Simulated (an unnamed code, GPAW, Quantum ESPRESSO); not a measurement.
# Bilayer T-SnS2: surface electronic structure, part 5 of 7

Aim: the bands that angle-resolved photoemission would see on bilayer T-SnS2, and the vacuum level. Spin–orbit coupling is left out of the bands unless a step names it.

unnamed code, Quantum ESPRESSO 7.5 and GPAW 26.7.0; DFT, LDA, plane-wave PAW, default files, scalar-relativistic (the session's first sound run).

So far. Step 4 (Bands by layer): The largest force component on a free atom is 0.107 eV/Å. The relaxation held a dispersion term that this run leaves out, so the two needn't agree; the term doesn't enter the levels.

### Step 8. Quantum ESPRESSO: bands

Level of this step: DFT, LDA, plane waves, ultrasoft GBRV pseudopotentials, scalar-relativistic (Quantum ESPRESSO).

The bands are solved at chosen points on the fixed potential, and their plane-wave coefficients give each state's share by layer.

File bands.in:

```
&control
  calculation = 'bands'
  prefix = 'pes'
  outdir = './tmp'
  pseudo_dir = './pp'
  verbosity = 'high'
/
&system
  ibrav = 0
  nat = 6
  ntyp = 2
  ecutwfc = 40.0
  ecutrho = 200.0
  occupations = 'smearing'
  nbnd = 35
  smearing = 'fd'
  degauss = 0.00147
/
&electrons
  conv_thr = 3.6e-08
  mixing_beta = 0.3
  electron_maxstep = 120
  mixing_mode = 'local-TF'
  diago_full_acc = .true.
/
ATOMIC_SPECIES
S 32.0600 s_lda_v1.4.uspp.F.UPF
Sn 118.7100 sn_lda_v1.4.uspp.F.UPF
CELL_PARAMETERS angstrom
 3.639000000 0.000000000 0.000000000
 -1.819500000 3.151466444 0.000000000
 0.000000000 0.000000000 23.802000000
ATOMIC_POSITIONS crystal
S 0.333333333 0.666666667 0.671650386
Sn -0.000000000 -0.000000000 0.610696519
S 0.666666667 0.333333333 0.549592157
S 0.333333333 0.666666667 0.450407843
Sn 0.000000000 0.000000000 0.389303481
S 0.666666667 0.333333333 0.328349614
K_POINTS crystal
48
 0.33333333 0.33333333 0.00000000 1
 0.31666667 0.31666667 0.00000000 1
 0.30000000 0.30000000 0.00000000 1
 0.28333333 0.28333333 0.00000000 1
 0.26666667 0.26666667 0.00000000 1
 0.25000000 0.25000000 0.00000000 1
 ! [... 40 more points ...]
 0.36666667 0.26666667 0.00000000 1
 0.35000000 0.30000000 0.00000000 1
```

On the command line:

```
$ OMP_NUM_THREADS=1 mpirun -n 4 pw.x -nk 4 -in bands.in > bands.out
```

The program printed:

```text
[banner, memory and clock lines left out]
Program PWSCF v.7.5 starts

          URL

     Atomic positions and unit cell read from directory:
     ./tmp/pes.save/

     Message from routine setup:
     using ibrav=0 with symmetry is DISCOURAGED, use correct ibrav instead

     G-vector sticks info

     bravais-lattice index     =            0
     lattice parameter (alat)  =       6.8767  a.u.
     unit-cell volume          =    1842.0643 (a.u.)^3
     number of atoms/cell      =            6
     number of atomic types    =            2
     number of electrons       =        52.00
     number of Kohn-Sham states=           35
     kinetic-energy cutoff     =      40.0000  Ry
     charge density cutoff     =     200.0000  Ry
     Exchange-correlation=  SLA  PZ   NOGX NOGC
                           (   1   1   0   0   0   0   0)

     celldm(1)=   6.876713  celldm(2)=   0.000000  celldm(3)=   0.000000
     celldm(4)=   0.000000  celldm(5)=   0.000000  celldm(6)=   0.000000

     crystal axes: (cart. coord. in units of alat)
               a(1) = (   1.000000   0.000000   0.000000 )
               a(2) = (  -0.500000   0.866025   0.000000 )
               a(3) = (   0.000000   0.000000   6.540808 )

     reciprocal axes: (cart. coord. in units 2 pi/alat)
               b(1) = (  1.000000  0.577350 -0.000000 )
               b(2) = (  0.000000  1.154701  0.000000 )
               b(3) = (  0.000000 -0.000000  0.152886 )

     PseudoPot. # 1 for S  read from file:
     ./pp/s_lda_v1.4.uspp.F.UPF
     Pseudo is Ultrasoft + core correction, Zval =  6.0
     Generated by new atomic code, or converted to UPF format
     Using radial grid of  907 points,  6 beta functions with:
                l(1) =   0
                l(2) =   0
                l(3) =   1
                l(4) =   1
                l(5) =   2
                l(6) =   2
     Q(r) pseudized with  8 coefficients,  rinner =    1.300   1.300   1.300
                                                       1.300   1.300

     PseudoPot. # 2 for Sn read from file:
     ./pp/sn_lda_v1.4.uspp.F.UPF
     Pseudo is Ultrasoft + core correction, Zval = 14.0
     Generated by new atomic code, or converted to UPF format
     Using radial grid of  891 points,  6 beta functions with:
                l(1) =   0
                l(2) =   0
                l(3) =   1
                l(4) =   1
                l(5) =   2
                l(6) =   2
     Q(r) pseudized with  8 coefficients,  rinner =    1.350   1.350   1.350
                                                       1.350   1.350

     atomic species   valence    mass     pseudopotential
     S                 6.00    32.06000     S ( 1.00)
     Sn               14.00   118.71000     Sn( 1.00)

     12 Sym. Ops., with inversion, found

                                    s                        frac. trans.

      isym =  1     identity

 cryst.   s( 1) = (     1          0          0      )
                  (     0          1          0      )
                  (     0          0          1      )

 cart.    s( 1) = (  1.0000000 -0.0000000  0.0000000 )
                  (  0.0000000  1.0000000  0.0000000 )
                  (  0.0000000  0.0000000  1.0000000 )

      isym =  2     180 deg rotation - cart. axis [1,0,0]

 cryst.   s( 2) = (     1          0          0      )
                  (    -1         -1          0      )
                  (     0          0         -1      )

 cart.    s( 2) = (  1.0000000 -0.0000000  0.0000000 )
                  (  0.0000000 -1.0000000  0.0000000 )
                  (  0.0000000  0.0000000 -1.0000000 )

      isym =  3     120 deg rotation - cryst. axis [0,0,1]

 cryst.   s( 3) = (     0          1          0      )
                  (    -1         -1          0      )
                  (     0          0          1      )

 cart.    s( 3) = ( -0.5000000 -0.8660254  0.0000000 )
                  (  0.8660254 -0.5000000  0.0000000 )
                  (  0.0000000  0.0000000  1.0000000 )

      isym =  4     120 deg rotation - cryst. axis [0,0,-1]

 cryst.   s( 4) = (    -1         -1          0      )
                  (     1          0          0      )
                  (     0          0          1      )

 cart.    s( 4) = ( -0.5000000  0.8660254  0.0000000 )
                  ( -0.8660254 -0.5000000  0.0000000 )
                  (  0.0000000  0.0000000  1.0000000 )

      isym =  5     180 deg rotation - cryst. axis [0,1,0]

 cryst.   s( 5) = (    -1         -1          0      )
[...]
cart.    s( 5) = ( -0.5000000 -0.8660254  0.0000000 )
[...]
isym =  6     180 deg rotation - cryst. axis [1,1,0]

 cryst.   s( 6) = (     0          1          0      )
[...]
cart.    s( 6) = ( -0.5000000  0.8660254  0.0000000 )
[...]
isym =  7     inversion

 cryst.   s( 7) = (    -1          0          0      )
[...]
cart.    s( 7) = ( -1.0000000  0.0000000  0.0000000 )
[...]
isym =  8     inv. 180 deg rotation - cart. axis [1,0,0]

 cryst.   s( 8) = (    -1          0          0      )
[...]
cart.    s( 8) = ( -1.0000000  0.0000000  0.0000000 )
[...]
isym =  9     inv. 120 deg rotation - cryst. axis [0,0,1]

 cryst.   s( 9) = (     0         -1          0      )
[...]
cart.    s( 9) = (  0.5000000  0.8660254  0.0000000 )
[...]
isym = 10     inv. 120 deg rotation - cryst. axis [0,0,-1]

 cryst.   s(10) = (     1          1          0      )
[...]
cart.    s(10) = (  0.5000000 -0.8660254  0.0000000 )
[...]
isym = 11     inv. 180 deg rotation - cryst. axis [0,1,0]

 cryst.   s(11) = (     1          1          0      )
                  (     0         -1          0      )
                  (     0          0          1      )

 cart.    s(11) = (  0.5000000  0.8660254  0.0000000 )
                  (  0.8660254 -0.5000000  0.0000000 )
                  (  0.0000000  0.0000000  1.0000000 )

      isym = 12     inv. 180 deg rotation - cryst. axis [1,1,0]

 cryst.   s(12) = (     0         -1          0      )
                  (    -1          0          0      )
                  (     0          0          1      )

 cart.    s(12) = (  0.5000000 -0.8660254  0.0000000 )
                  ( -0.8660254 -0.5000000  0.0000000 )
                  (  0.0000000  0.0000000  1.0000000 )

   Cartesian axes

     site n.     atom                  positions (alat units)
         1        S      tau(   1) = (  -0.0000000   0.5773503   4.3931362  )
[...]
k(   10) = (   0.1833333   0.3175426   0.0000000), wk =   0.0416667
        k(   11) = (   0.1666667   0.2886751   0.0000000), wk =   0.0416667
        k(   12) = (   0.1500000   0.2598076   0.0000000), wk =   0.0416667
        k(   13) = (   0.1333333   0.2309401   0.0000000), wk =   0.0416667
        k(   14) = (   0.1166667   0.2020726   0.0000000), wk =   0.0416667
        k(   15) = (   0.1000000   0.1732051   0.0000000), wk =   0.0416667
        k(   16) = (   0.0833333   0.1443376   0.0000000), wk =   0.0416667
[...]
cryst. coord.
[...]
k(   41) = (   0.4666667   0.0666667   0.0000000), wk =   0.0416667
        k(   42) = (   0.4500000   0.1000000   0.0000000), wk =   0.0416667
        k(   43) = (   0.4333333   0.1333333   0.0000000), wk =   0.0416667
        k(   44) = (   0.4166667   0.1666667   0.0000000), wk =   0.0416667
        k(   45) = (   0.4000000   0.2000000   0.0000000), wk =   0.0416667
        k(   46) = (   0.3833333   0.2333333   0.0000000), wk =   0.0416667
        k(   47) = (   0.3666667   0.2666667   0.0000000), wk =   0.0416667
        k(   48) = (   0.3500000   0.3000000   0.0000000), wk =   0.0416667

     Dense  grid:    88103 G-vectors     FFT dimensions: (  32,  32, 216)

     Smooth grid:    62839 G-vectors     FFT dimensions: (  27,  27, 192)

     The potential is recalculated from file :
     ./tmp/pes.save/charge-density

     negative rho (up, down):  5.706E-05 0.000E+00
     Starting wfcs are   34 randomized atomic wfcs +    1 random wfcs

     Band Structure Calculation
     Davidson diagonalization with overlap

     Computing kpt #:     1  of    12 on this pool

     Computing kpt #:     2  of    12 on this pool

     Computing kpt #:     3  of    12 on this pool

     Computing kpt #:     4  of    12 on this pool

     Computing kpt #:     5  of    12 on this pool

     Computing kpt #:     6  of    12 on this pool

     Computing kpt #:     7  of    12 on this pool

     Computing kpt #:     8  of    12 on this pool
     c_bands:  1 eigenvalues not converged

     Computing kpt #:     9  of    12 on this pool
     c_bands:  1 eigenvalues not converged

     Computing kpt #:    10  of    12 on this pool
     c_bands:  1 eigenvalues not converged

     Computing kpt #:    11  of    12 on this pool
     c_bands:  1 eigenvalues not converged

     Computing kpt #:    12  of    12 on this pool
     c_bands:  1 eigenvalues not converged

     ethr =  6.92E-11,  avg # of iterations = 82.8

     End of band structure calculation

          k = 0.3333 0.5774 0.0000 (  7857 PWs)   bands (ev):

   -21.1322 -21.1322 -21.1315 -21.1315 -21.0231 -21.0231 -21.0229 -21.0229
   -20.9974 -20.9968 -11.6703 -11.6703 -11.5422 -11.5422  -7.7242  -7.5922
    -4.6029  -4.6029  -4.0685  -3.9118  -3.9118  -3.5387  -1.6657  -1.6657
    -0.5426  -0.5426   1.6769   2.7563   5.3560   5.3560   6.4247   6.4247
     6.8396   7.4009   7.4791

          k = 0.3167 0.5485 0.0000 (  7873 PWs)   bands (ev):

   -21.1397 -21.1391 -21.1243 -21.1238 -21.0277 -21.0277 -21.0190 -21.0190
   -20.9968 -20.9962 -11.7565 -11.6736 -11.5248 -11.5078  -7.7050  -7.5797
    -4.6552  -4.5766  -4.0052  -3.9914  -3.8742  -3.4517  -1.7676  -1.5635
    -0.5890  -0.5041   1.6906   2.7416   5.2923   5.4216   6.3430   6.4581
     6.8382   7.3517   7.3981

          k = 0.3000 0.5196 0.0000 (  7893 PWs)   bands (ev):

   -21.1463 -21.1456 -21.1171 -21.1166 -21.0321 -21.0319 -21.0171 -21.0171
   -20.9951 -20.9946 -11.8848 -11.7613 -11.4740 -11.4603  -7.6453  -7.5371
    -4.7433  -4.5254  -4.0930  -3.8688  -3.7999  -3.2795  -1.8726  -1.4606
    -0.6338  -0.4777   1.7299   2.7077   5.2192   5.4958   6.2470   6.4308
     6.8289   7.2302   7.2542

          k = 0.2833 0.4907 0.0000 (  7903 PWs)   bands (ev):

   -21.1516 -21.1509 -21.1105 -21.1100 -21.0358 -21.0357 -21.0170 -21.0169
   -20.9927 -20.9922 -12.0410 -11.8859 -11.4550 -11.3984  -7.5449  -7.4592
    -4.8111  -4.4869  -4.1206  -3.7663  -3.6464  -3.0808  -1.9657  -1.3764
    -0.6605  -0.4663   1.7901   2.6662   5.1531   5.5477   6.1651   6.3573
     6.7989   7.0790   7.1142

          k = 0.2667 0.4619 0.0000 (  7885 PWs)   bands (ev):

[...]
6.7411   6.9296   6.9955

          k = 0.2500 0.4330 0.0000 (  7889 PWs)   bands (ev):

[...]
6.6550   6.8033   6.9003

          k = 0.2333 0.4041 0.0000 (  7897 PWs)   bands (ev):

[...]
6.5403   6.7169   6.8288

          k = 0.2167 0.3753 0.0000 (  7875 PWs)   bands (ev):

[...]
6.4019   6.6731   6.7732

          k = 0.2000 0.3464 0.0000 (  7875 PWs)   bands (ev):

[...]
6.2579   6.6300   6.7024

          k = 0.1833 0.3175 0.0000 (  7863 PWs)   bands (ev):

[...]
6.1394   6.5593   6.6641

          k = 0.1667 0.2887 0.0000 (  7861 PWs)   bands (ev):

[...]
6.0713   6.4808   6.6310

          k = 0.1500 0.2598 0.0000 (  7863 PWs)   bands (ev):

[...]
6.0394   6.3484   6.6204

          k = 0.1333 0.2309 0.0000 (  7847 PWs)   bands (ev):

[...]
5.9998   6.1553   6.6065

          k = 0.1167 0.2021 0.0000 (  7823 PWs)   bands (ev):

[...]
5.8990   5.9232   6.5457

          k = 0.1000 0.1732 0.0000 (  7811 PWs)   bands (ev):

[...]
5.6861   5.7058   6.4441

          k = 0.0833 0.1443 0.0000 (  7797 PWs)   bands (ev):

[...]
5.4527   5.4861   6.3397

[...]
k = 0.4667 0.3464 0.0000 (  7882 PWs)   bands (ev):

[...]
6.1051   6.1774   6.4952

          k = 0.4500 0.3753 0.0000 (  7897 PWs)   bands (ev):

[...]
6.1791   6.2747   6.4575

          k = 0.4333 0.4041 0.0000 (  7891 PWs)   bands (ev):

[...]
6.0554   6.4313   6.5871

          k = 0.4167 0.4330 0.0000 (  7865 PWs)   bands (ev):

[...]
5.9501   6.5713   6.8087

          k = 0.4000 0.4619 0.0000 (  7859 PWs)   bands (ev):

[...]
6.0817   6.6901   7.0174

          k = 0.3833 0.4907 0.0000 (  7877 PWs)   bands (ev):

[...]
6.4957   6.7820   7.0984

          k = 0.3667 0.5196 0.0000 (  7869 PWs)   bands (ev):

   -21.1487 -21.1481 -21.1151 -21.1146 -21.0347 -21.0346 -21.0129 -21.0129
   -20.9961 -20.9955 -11.8331 -11.7233 -11.4981 -11.4956  -7.6614  -7.5625
    -4.7584  -4.5128  -4.1033  -3.9666  -3.7172  -3.2640  -1.7989  -1.5121
    -0.6449  -0.4785   1.7258   2.6629   5.3338   5.3889   6.1732   6.4348
     6.8064   6.9692   7.2213

          k = 0.3500 0.5485 0.0000 (  7865 PWs)   bands (ev):

   -21.1403 -21.1397 -21.1238 -21.1233 -21.0285 -21.0284 -21.0181 -21.0180
   -20.9970 -20.9964 -11.7447 -11.6679 -11.5324 -11.5138  -7.7071  -7.5830
    -4.6493  -4.5848  -4.0201  -3.9730  -3.8835  -3.4451  -1.7503  -1.5784
    -0.5903  -0.5042   1.6902   2.7357   5.3218   5.3930   6.3262   6.4670
     6.8361   7.3374   7.3487

     XML data file, pseudopotentials, collected wavefunctions

```

A(k,E), total over k along the path and E. Zero: valence-band maximum.

Values in eV⁻¹, 12 rows by 16 columns, each cell a mean:
```
1.7 1.5 1.7 2.8 3.1 3.5 3.3 3.5 3.1 1.4 0.6 0.7 1.0 2.2 1.8 1.8
0.0 0.0 0.1 0.1 0.9 1.7 0.6 1.3 1.7 1.2 1.4 1.7 1.7 0.8 0.1 0.0
0.8 0.9 0.9 1.6 1.7 1.6 2.3 1.6 1.3 0.8 0.1 0.1 0.1 0.1 0.5 0.9
1.0 0.9 0.9 0.4 0.2 0.5 1.0 0.9 0.5 1.1 1.8 1.3 0.9 1.7 1.5 1.0
0.1 0.1 0.1 0.1 0.1 0.1 0.1 0.1 0.1 0.1 0.1 0.5 0.9 0.2 0.1 0.1
1.8 1.7 1.9 1.5 2.1 3.5 4.6 3.9 2.6 2.5 2.5 1.6 1.6 1.4 1.5 1.8
1.8 1.2 1.8 3.1 3.4 4.2 4.1 4.6 4.1 1.9 1.4 2.0 2.2 2.3 1.8 1.8
0.2 1.4 1.9 1.6 2.8 1.4 0.3 0.6 1.9 3.0 2.9 2.6 2.5 1.9 1.1 0.2
3.1 2.6 2.1 2.4 0.8 0.1 0.0 0.0 0.3 1.4 1.2 0.9 1.2 1.9 2.1 3.2
2.1 2.2 1.8 0.4 0.2 0.8 0.9 0.9 0.4 0.4 1.2 1.4 1.1 1.2 2.3 2.1
0.1 0.1 0.1 1.1 1.7 1.1 0.8 0.9 1.4 1.6 0.5 0.3 0.9 0.7 0.1 0.1
0.1 0.8 1.8 0.6 0.1 0.0 0.1 0.0 0.0 0.2 1.4 1.6 1.0 0.6 0.2 0.1
```
Columns: k along the path (Å⁻¹) from 0 to 2.72; rows upwards: E (eV) from -7.19 to 5.59.

Peaks of A(k,E) at the labelled points: for each region the eleven nearest the zero at most, each over 6 % of that point's highest, and the highest may be left out; weight and spread sum the levels within three half widths or 0.3 eV, so near peaks share levels. Peaks of the spectral function, the first 40 of 93 rows:

```csv
point,weight on,E (eV),A (1/eV),weight near the peak,rms spread of levels (eV)
K,total,-4.51,12.66,2,0
K,total,-3.97,7.704,3,0.074
K,total,-3.81,13.47,3,0.074
K,total,-3.43,6.464,1,0
K,total,-1.57,12.71,2,0
K,total,-0.45,12.54,2,0
K,total,1.77,6.293,1,0
K,total,2.85,6.309,1,0
K,total,5.45,12.59,2,0
K,top,-4.51,3.215,0.507,0
K,top,-3.97,2.13,0.974,0.07
K,top,-3.81,4.724,0.974,0.07
K,top,-3.43,1.799,0.276,0
K,top,-1.57,4.136,0.651,0
K,top,-0.45,3.386,0.54,0
K,top,1.77,1.851,0.294,0
K,top,2.85,2.007,0.318,0
K,top,5.45,4.495,0.714,0
K,middle,-4.51,6.227,0.986,0
K,middle,-3.97,3.443,1.051,0.078
K,middle,-3.81,4.019,1.051,0.078
K,middle,-3.43,2.866,0.448,0
K,middle,-1.57,4.435,0.697,0
K,middle,-0.45,5.762,0.92,0
K,middle,1.77,2.591,0.412,0
K,middle,2.85,2.294,0.364,0
K,middle,5.45,3.6,0.572,0
Γ,total,-4.81,6.31,1,0
Γ,total,-1.81,6.499,1,0
Γ,total,-1.05,13.65,4,0.094
Γ,total,-0.85,13.96,6,0.194
Γ,total,-0.57,14.6,7,0.194
Γ,total,-0.39,20.2,5,0.09
Γ,total,1.85,6.433,1,0
Γ,total,2.73,6.363,1,0
Γ,total,3.33,9.845,2,0.028
Γ,total,4.77,12.85,2,0
Γ,total,5.13,12.63,2,0
Γ,top,-4.81,2.229,0.354,0
Γ,top,-1.81,1.997,0.308,0
```

Levels are drawn here with a half width of 0.05 eV, so heights of A(k,E) don't compare between steps with other widths.

(Part 5 of 7 ends here.)

[Logs are printed without paths, hosts, clocks, repeated set-up lines and the standing remarks that a program may print on its own settings, such as how far it seeks lower states.]

[Hosts, paths, dates, database ids (printed as entryN), source tags and the programs' standing remarks are cut or masked in the printed files.]

[Maps of the electrostatic potential energy from the unnamed code leave out the sawtooth potential of an applied field or a dipole correction, so their vacuum need not be flat; work functions include it.]
